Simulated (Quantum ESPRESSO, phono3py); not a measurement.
# MgO (Fm-3m): thermal conductivity from displaced supercells, part 4 of 11

Aim: the lattice thermal conductivity of MgO, from forces on displaced supercells.

Experimental results on record:
- thermal conductivity 60 W/m/K near room temperature (given in “Combining the AFLOW GIBBS and Elastic Libraries to efficiently and robustly screen thermo-mechanical properties of solids”, 2017, arXiv:1611.05714)
- thermal conductivity 60 W/m/K near room temperature (given in “Predicting the lattice thermal conductivity of solids by solving the Boltzmann transport equation: AFLOW - AAPL an automated, accurate and efficient framework”, 2017, arXiv:1611.05481)

Quantum ESPRESSO 7.5 and phono3py 4.10.0; DFT LDA, scalar-relativistic, plane waves, GBRV ultrasoft pseudopotentials (the session's first sound run).

So far. Step 3 (Relaxation): After the last step pw.x solved the final cell once more on a basis chosen for it, which moves the energy without moving the atoms. Step 4 (Self-consistent run): On a basis chosen for the relaxed cell the pressure is -0.005 GPa, small enough for phonons. The relaxed cell has a = 4.162 Å (conventional setting).

The database entry behind the starting cell differs from later determinations by our own check (about 0.1 % long), so it need not match the best structure at ambient conditions.

## (5) Zone-centre response

In a polar crystal the Born charges and ε∞ give the long-range dipole term that a finite supercell misses. They are those of this k-mesh and were not tested on a denser one; where the gap is small they converge slowly, and the LO modes with them.

Input file ph.in:

```
phonons
&INPUTPH
  prefix = 'x'
  outdir = './tmp'
  fildyn = 'x.dyn'
  tr2_ph = 1.0d-18
  epsil  = .true.
/
0.000000000 0.000000000 0.000000000
```

Input file scf.in:

```
&CONTROL
  calculation = 'scf'
  prefix      = 'x'
  outdir      = './tmp'
  pseudo_dir  = './pseudo'
  tprnfor     = .true.
  tstress     = .true.
/
&SYSTEM
  ibrav       = 0
  nat         = 2
  ntyp        = 2
  ecutwfc     = 45.0
  ecutrho     = 270.0
  occupations = 'fixed'
  nbnd        = 10
/
&ELECTRONS
  conv_thr         = 1.0d-12
  mixing_beta      = 0.7
  electron_maxstep = 100
/
ATOMIC_SPECIES
 Mg     24.3050  Mg.upf
 O      15.9990  O.upf
CELL_PARAMETERS angstrom
     0.000000000    2.081000000    2.081000000
     2.081000000    0.000000000    2.081000000
     2.081000000    2.081000000    0.000000000
ATOMIC_POSITIONS crystal
 Mg     0.000000000   0.000000000   0.000000000
 O      0.500000000   0.500000000   0.500000000
K_POINTS automatic
 12 12 12 0 0 0
```

Started as:

```sh
$ OMP_NUM_THREADS=1 mpirun -n 8 ph.x -nk 8 -in ph.in > ph.out
```

The program printed:

```text
[banner, memory and clock lines left out]
Program PHONON v.7.5

     ./tmp/x.save/

     IMPORTANT: XC functional enforced from input :
     Exchange-correlation= PZ
                           (   1   1   0   0   0   0   0)
     Any further DFT definition will be discarded
     Please, verify this is what you really want

     G-vector sticks info

     Check: negative core charge=   -0.000004
     Reading collected, re-writing distributed wavefunctions in ./tmp/

     Number and degeneracy of irreps per q-point
       N         xq(1)         xq(2)         xq(3)   N irreps
       1   0.000000000   0.000000000   0.000000000       2
        3   3

     Calculation of q =    0.0000000   0.0000000   0.0000000

     phonons

     bravais-lattice index     =            0
     lattice parameter (alat)  =       5.5614  a.u.
     unit-cell volume          =     121.6306 (a.u.)^3
     number of atoms/cell      =            2
     number of atomic types    =            2
     kinetic-energy cut-off    =      45.0000  Ry
     charge density cut-off    =     270.0000  Ry
     convergence threshold     =      1.0E-18
     beta                      =       0.7000
     number of iterations used =            4
     Exchange-correlation= PZ
                           (   1   1   0   0   0   0   0)

     celldm(1)=    5.56142  celldm(2)=    0.00000  celldm(3)=    0.00000
     celldm(4)=    0.00000  celldm(5)=    0.00000  celldm(6)=    0.00000

     crystal axes: (cart. coord. in units of alat)
               a(1) = (  0.0000  0.7071  0.7071 )
               a(2) = (  0.7071  0.0000  0.7071 )
               a(3) = (  0.7071  0.7071  0.0000 )

     reciprocal axes: (cart. coord. in units 2 pi/alat)
               b(1) = ( -0.7071  0.7071  0.7071 )
               b(2) = (  0.7071 -0.7071  0.7071 )
               b(3) = (  0.7071  0.7071 -0.7071 )

     Atoms inside the unit cell:

     Cartesian axes

     site n.  atom      mass           positions (alat units)
        1  Mg     24.3050   tau(    1) = (    0.00000    0.00000    0.00000  )
        2  O      15.9990   tau(    2) = (    0.70711    0.70711    0.70711  )

     Computing dynamical matrix for
                    q = (   0.0000000   0.0000000   0.0000000 )

     49 Sym.Ops. (with q -> -q+G )

     G cutoff =  211.5319  (   9185 G-vectors)     FFT grid: ( 30, 30, 30)
     G cutoff =  141.0213  (   4957 G-vectors)  smooth grid: ( 24, 24, 24)
     number of k points=    72
                       cart. coord. in units 2pi/alat
        k(    1) = (   0.0000000   0.0000000   0.0000000), wk =   0.0011574
        k(    2) = (   0.0589256   0.0589256  -0.0589256), wk =   0.0092593
        k(    3) = (   0.1178511   0.1178511  -0.1178511), wk =   0.0092593
        k(    4) = (   0.1767767   0.1767767  -0.1767767), wk =   0.0092593
        k(    5) = (   0.2357023   0.2357023  -0.2357023), wk =   0.0092593
        k(    6) = (   0.2946278   0.2946278  -0.2946278), wk =   0.0092593
        k(    7) = (  -0.3535534  -0.3535534   0.3535534), wk =   0.0046296
        k(    8) = (   0.1178511   0.0000000  -0.0000000), wk =   0.0069444
        k(    9) = (   0.1767767   0.0589256  -0.0589256), wk =   0.0277778
        k(   10) = (   0.2357023   0.1178511  -0.1178511), wk =   0.0277778
        k(   11) = (   0.2946278   0.1767767  -0.1767767), wk =   0.0277778
        k(   12) = (   0.3535534   0.2357023  -0.2357023), wk =   0.0277778
        k(   13) = (  -0.2946278  -0.4124790   0.4124790), wk =   0.0277778
        k(   14) = (  -0.2357023  -0.3535534   0.3535534), wk =   0.0277778
        k(   15) = (  -0.1767767  -0.2946278   0.2946278), wk =   0.0277778
        k(   16) = (  -0.1178511  -0.2357023   0.2357023), wk =   0.0277778
[...]
k(   65) = (  -0.2357023  -0.4714045   0.7071068), wk =   0.0277778
        k(   66) = (  -0.1767767  -0.4124790   0.6481812), wk =   0.0555556
        k(   67) = (  -0.1178511  -0.3535534   0.5892557), wk =   0.0277778
        k(   68) = (  -0.1178511  -0.4714045   0.7071068), wk =   0.0277778
        k(   69) = (  -0.0589256  -0.4124790   0.6481812), wk =   0.0555556
        k(   70) = (   0.0000000  -0.3535534   0.5892557), wk =   0.0277778
        k(   71) = (  -0.7071068   0.2357023   0.0000000), wk =   0.0138889
        k(   72) = (  -0.7071068   0.3535534   0.0000000), wk =   0.0069444

     PseudoPot. # 1 for Mg read from file:
     ./pseudo/Mg.upf
     Pseudo is Ultrasoft, Zval = 10.0
     Using radial grid of  821 points,  7 beta functions with:
                l(1) =   0
                l(2) =   0
                l(3) =   0
                l(4) =   1
                l(5) =   1
                l(6) =   2
                l(7) =   2
     Q(r) pseudized with  8 coefficients,  rinner =    1.200   1.200   1.200
                                                       1.200   1.200

     PseudoPot. # 2 for O  read from file:
     ./pseudo/O.upf
     Pseudo is Ultrasoft + core correction, Zval =  6.0
     Using radial grid of  737 points,  5 beta functions with:
                l(1) =   0
                l(2) =   0
                l(3) =   1
                l(4) =   1
                l(5) =   2
     Q(r) pseudized with  8 coefficients,  rinner =    0.900   0.900   0.900
                                                       0.900   0.900

     Mode symmetry, O_h (m-3m)  point group:

     Electric field:
     Dielectric constant
     Born effective charges as d Force / d E

     Atomic displacements:
     There are    2 irreducible representations

     Representation     1      3 modes -  To be done

     Representation     2      3 modes -  To be done

     Alpha used in Ewald sum =   2.7000

     Electric Fields Calculation

      thresh= 1.000E-02 alpha_mix =  0.700 |ddv_scf|^2 =  3.204E-08

      thresh= 1.790E-05 alpha_mix =  0.700 |ddv_scf|^2 =  3.100E-10

      thresh= 1.761E-06 alpha_mix =  0.700 |ddv_scf|^2 =  1.979E-11

      thresh= 4.448E-07 alpha_mix =  0.700 |ddv_scf|^2 =  1.769E-13

      thresh= 4.206E-08 alpha_mix =  0.700 |ddv_scf|^2 =  8.541E-16

      thresh= 2.922E-09 alpha_mix =  0.700 |ddv_scf|^2 =  1.488E-18

      thresh= 1.220E-10 alpha_mix =  0.700 |ddv_scf|^2 =  6.804E-20

     End of electric fields calculation

          Dielectric constant in cartesian axis

          (       3.187350658       0.000000000       0.000000000 )
          (       0.000000000       3.187350658       0.000000000 )
          (       0.000000000       0.000000000       3.187350658 )

          Effective charges (d Force / dE) in cartesian axis without acoustic sum rule applied (asr)

           atom    1  Mg    Mean Z*:        1.97060
      Ex  (        1.97060        0.00000        0.00000 )
      Ey  (        0.00000        1.97060        0.00000 )
      Ez  (        0.00000        0.00000        1.97060 )
           atom    2  O     Mean Z*:       -1.97211
      Ex  (       -1.97211        0.00000        0.00000 )
      Ey  (        0.00000       -1.97211       -0.00000 )
      Ez  (        0.00000       -0.00000       -1.97211 )

          Effective charges Sum: Mean:       -0.00151
             -0.00151        0.00000        0.00000
              0.00000       -0.00151        0.00000
              0.00000        0.00000       -0.00151

          Effective charges (d Force / dE) in cartesian axis with asr applied:
           atom    1  Mg    Mean Z*:        1.97136
      E*x (        1.97136        0.00000        0.00000 )
      E*y (       -0.00000        1.97136        0.00000 )
      E*z (       -0.00000        0.00000        1.97136 )
           atom    2  O     Mean Z*:       -1.97136
      E*x (       -1.97136       -0.00000       -0.00000 )
      E*y (        0.00000       -1.97136       -0.00000 )
      E*z (        0.00000       -0.00000       -1.97136 )

     Representation #   1 modes #   1   2   3

     Self-consistent Calculation

      thresh= 1.000E-02 alpha_mix =  0.700 |ddv_scf|^2 =  1.994E-06

      thresh= 1.412E-04 alpha_mix =  0.700 |ddv_scf|^2 =  4.647E-09

      thresh= 6.817E-06 alpha_mix =  0.700 |ddv_scf|^2 =  1.716E-11

      thresh= 4.143E-07 alpha_mix =  0.700 |ddv_scf|^2 =  1.567E-13

      thresh= 3.958E-08 alpha_mix =  0.700 |ddv_scf|^2 =  2.255E-15

      thresh= 4.749E-09 alpha_mix =  0.700 |ddv_scf|^2 =  4.615E-18

      thresh= 2.148E-10 alpha_mix =  0.700 |ddv_scf|^2 =  2.099E-19

     End of self-consistent calculation

     Convergence has been achieved

     Representation #   2 modes #   4   5   6

     Self-consistent Calculation

      thresh= 1.000E-02 alpha_mix =  0.700 |ddv_scf|^2 =  8.449E-06

      thresh= 2.907E-04 alpha_mix =  0.700 |ddv_scf|^2 =  6.628E-08

      thresh= 2.575E-05 alpha_mix =  0.700 |ddv_scf|^2 =  2.033E-10

      thresh= 1.426E-06 alpha_mix =  0.700 |ddv_scf|^2 =  1.195E-11

      thresh= 3.457E-07 alpha_mix =  0.700 |ddv_scf|^2 =  6.986E-14

      thresh= 2.643E-08 alpha_mix =  0.700 |ddv_scf|^2 =  6.941E-17

      thresh= 8.331E-10 alpha_mix =  0.700 |ddv_scf|^2 =  4.284E-18

      thresh= 2.070E-10 alpha_mix =  0.700 |ddv_scf|^2 =  3.563E-21

     End of self-consistent calculation

     Convergence has been achieved

     Number of q in the star =    1
     List of q in the star:
          1   0.000000000   0.000000000   0.000000000

          Dielectric constant in cartesian axis

          (       3.187350658       0.000000000       0.000000000 )
          (       0.000000000       3.187350658       0.000000000 )
          (       0.000000000       0.000000000       3.187350658 )

          Effective charges (d Force / dE) in cartesian axis without acoustic sum rule applied (asr)

           atom    1  Mg    Mean Z*:        1.97060
      Ex  (        1.97060        0.00000        0.00000 )
      Ey  (        0.00000        1.97060        0.00000 )
      Ez  (        0.00000        0.00000        1.97060 )
           atom    2  O     Mean Z*:       -1.97211
      Ex  (       -1.97211        0.00000        0.00000 )
      Ey  (        0.00000       -1.97211       -0.00000 )
      Ez  (        0.00000       -0.00000       -1.97211 )

          Effective charges Sum: Mean:       -0.00151
             -0.00151        0.00000        0.00000
              0.00000       -0.00151        0.00000
              0.00000        0.00000       -0.00151

          Effective charges (d Force / dE) in cartesian axis with asr applied:
           atom    1  Mg    Mean Z*:        1.97136
      E*x (        1.97136        0.00000        0.00000 )
      E*y (       -0.00000        1.97136        0.00000 )
      E*z (       -0.00000        0.00000        1.97136 )
           atom    2  O     Mean Z*:       -1.97136
      E*x (       -1.97136       -0.00000       -0.00000 )
      E*y (        0.00000       -1.97136       -0.00000 )
      E*z (        0.00000       -0.00000       -1.97136 )

     Diagonalizing the dynamical matrix

     q = (    0.000000000   0.000000000   0.000000000 )

 **************************************************************************
     freq (    1) =      -0.215542 [THz] =      -7.189719 [cm-1]
     freq (    2) =      -0.215542 [THz] =      -7.189719 [cm-1]
     freq (    3) =      -0.215542 [THz] =      -7.189719 [cm-1]
     freq (    4) =      12.269590 [THz] =     409.269472 [cm-1]
     freq (    5) =      12.269590 [THz] =     409.269472 [cm-1]
     freq (    6) =      12.269590 [THz] =     409.269472 [cm-1]
 **************************************************************************

     Mode symmetry, O_h (m-3m)  point group:

     freq (   1-   3) =         -7.2  [cm-1]   --> T_1u G_15  G_4- I
     freq (   4-   6) =        409.3  [cm-1]   --> T_1u G_15  G_4- I
```

Elapsed: 44 s, on 8 MPI ranks of Arm Neoverse N1, shared host.

Numbers from this step:

- Γ frequencies: -7.19, -7.19, -7.19, 409.3, 409.3, 409.3 cm⁻¹ (negative: imaginary)
- Γ symmetry: T_1u G_15 G_4- I, T_1u G_15 G_4- I, T_1u G_15 G_4- I, T_1u G_15 G_4- I, T_1u G_15 G_4- I, T_1u G_15 G_4- I

ε∞:

```
3.19 0.00 0.00
0.00 3.19 0.00
0.00 0.00 3.19
```

Born charge (rows field, columns displacement), before the sum rule (e), principal values of the symmetric part by kind of site:

```
atom  atoms with these values    low  middle   high   mean
 Mg1                        1   1.97    1.97   1.97   1.97
  O2                        1  -1.97   -1.97  -1.97  -1.97
```

In full for Mg1:

```
1.97 0.00 0.00
0.00 1.97 0.00
0.00 0.00 1.97
```

The Born charges sum to zero within 0.0015 e; the rest is removed before use. Acoustic frequencies in this log differ from zero by the error of the sum rule, which ph.x does not impose.

(Part 4 of 11 ends here.)

[Logs are printed without paths, hosts, clocks, repeated set-up lines and the standing remarks that a program may print on its own settings, such as how far it seeks lower states.]

[Hosts, paths, dates, database ids (printed as entryN), source tags and the programs' standing remarks are cut or masked in the printed files.]

[A step with changed settings may run another functional than the one named; its input shows which.]

[Of the runs on displaced cells, only some may be shown.]
